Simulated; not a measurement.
## AlAs (F-43m): energy less the reference against strain, fitted and tested on a withheld row

System: AlAs (F-43m), 1 Al and 1 As in the cell. From the study “AlAs (F-43m): modes against uniaxial strain along [110]”.

Method: DFT LDA, scalar-relativistic, plane waves, PAW; PAW set soft_1. Settings shared by all rows: cutoff 420 eV. The PAW files were made for PBE; the program adapts parts of them to the functional of the run, but their partial waves stay those of PBE, an approximation that was not tested in this session. Only the zone centre was solved, so an instability at another wavevector cannot show here.

Stress is positive in compression; energies are extrapolated to zero smearing, and E0 is that at rest; the edges not held and the atoms are relaxed in each cell.

Results; the value marked ? is withheld:

```
strain (%)  energy less the reference (meV/atom)
        -4                                     ?
        -3                                  7.25
        -2                                  3.17
        -1                                  0.78
         0                                  0.00
         1                                  0.75
         2                                  2.94
         3                                  6.49
         4                                 11.33
```

Fit the rows given and predict the energy less the reference at strain = -4 %.

**Law.** Counted from rest, the energy starts with the square of the strain, and a cubic term holds the first anharmonic part. In symbols, E = c2 x² + c3 x³, x in %, with energy less the reference in meV/atom.

**Fit.** Least squares on 7 rows gives c2 = 0.76371 and c3 = -0.013954.

```
strain (%)  computed     fit  computed − fit
        -3      7.25   7.250           0.000
        -2      3.17   3.166           0.004
        -1      0.78   0.778           0.002
         1      0.75   0.750           0.000
         2      2.94   2.943          -0.003
         3      6.49   6.497          -0.007
         4     11.33  11.326           0.004
```

The cubic term is negative, so stretching costs less than compression of the same size.

**Prediction.** At strain = -4 % the law predicts 13.112 meV/atom. The computed value is 13.13 meV/atom, 0.018 above the prediction. The row lies beyond the fitted rows, so this is an extrapolation. The miss is 5 times the rms residual of the fit, 0.004.

Wall times in the study that this comes from, which may hold more runs than are used here (LDA, AlAs, 2 atoms, cutoff 420 eV), all on 4 threads of Arm Neoverse V2, shared host:

| run | k-mesh | runs | wall time |
| --- | --- | --- | --- |
| cell relaxation | 8×8×8 | 1 | 2 s |
| cell relaxation | 12×12×12 | 9 | 2.5 to 16 s each |
| DFPT phonons | 12×12×12 | 9 | 27 to 29 s each |

[Logs are printed without paths, hosts, clocks, repeated set-up lines and the standing remarks that a program may print on its own settings, such as how far it seeks lower states.]

[Hosts, paths, dates, database ids (printed as entryN), source tags and the programs' standing remarks are cut or masked in the printed files.]
